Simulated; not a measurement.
Entries from a set of simulations; values are calculated unless marked as measured.

### Phonon-limited resistivity of Te2Pt (P-3m1)

The structure is trigonal, space group P-3m1 (No. 164). The conventional cell has a = 4.092 Å, b = 4.092 Å, c = 5.353 Å, α = 90.00°, β = 90.00°, γ = 120.00°. Nearest to Te lie 3 Pt at 2.73 Å. Nearest to Pt lie 6 Te at 2.73 Å. Farther neighbours and most contacts between anions are not listed.

```xyz
3
Lattice="4.0917 0.0000 0.0000 -2.0459 3.5435 0.0000 0.0000 0.0000 5.3534" Properties=species:S:1:pos:R:3 pbc="T T T"
Te    0.0000    2.3624    1.3611
Te    2.0459    1.1812    3.9924
Pt    0.0000    0.0000    0.0000
```

* method: DFT PBE, scalar-relativistic, plane waves, PAW
* program: unnamed code
* settings of one run: cutoff 420 eV, 9×9×6 k-mesh, Methfessel-Paxton occupations, smearing width 0.2 eV, 12×12×8 scattering mesh, 3×3×2 q-mesh
* cost: 9 runs, 19 min in all on 4 threads of Intel Xeon 6975P-C (Granite Rapids), shared host (the runs of this entry)
* notes: The program’s warnings: phonon interpolation lacks quadrupole term. The resistivity is not converged: the component that moves most changes by 45 % between the two finest meshes at 300 K. No spin–orbit coupling, which matters for Pt. In the run quoted no mode is imaginary at the wavevectors of the 3×3×2 mesh; wavevectors off that mesh are interpolated. Only scattering by harmonic phonons counts; impurities, grain boundaries and thermal expansion are left out.
* run: PBE, q 3×3×2, k 9×9×6, scattering 12×12×8
* coupling constant λ: 0.341
* log mean phonon energy ħω_log: 11.0 meV
* states at the Fermi level: 0.630 states/eV/spin/cell
* resistivity at 300 K: 22.0, 22.0, 24.1 μΩ cm (xx, yy, zz)
* Drude plasma energy: 4.30, 4.30, 4.09 eV (xx, yy, zz)
* resistivity times mean free path: 18.9, 18.9, 20.4 × 10⁻¹⁶ Ω m² (xx, yy, zz)
* Hall coefficient at 300 K: -62, -62, -61 (field along x, y, z) × 10⁻¹¹ m³/C
* change between its two finest scattering meshes: λ 25 %, resistivity at 300 K 45 %
* time of that run: 7.2 min

On the last rung that gave a resistivity at the base settings (q 3×3×2, k 9×9×6, scattering 12×12×8), Te2Pt (P-3m1) has λ = 0.34 and a phonon-limited resistivity of 22.7 μΩ cm at 300 K.

[Logs are printed without paths, hosts, clocks, repeated set-up lines and the standing remarks that a program may print on its own settings, such as how far it seeks lower states.]

[Hosts, paths, dates, database ids (printed as entryN), source tags and the programs' standing remarks are cut or masked in the printed files.]
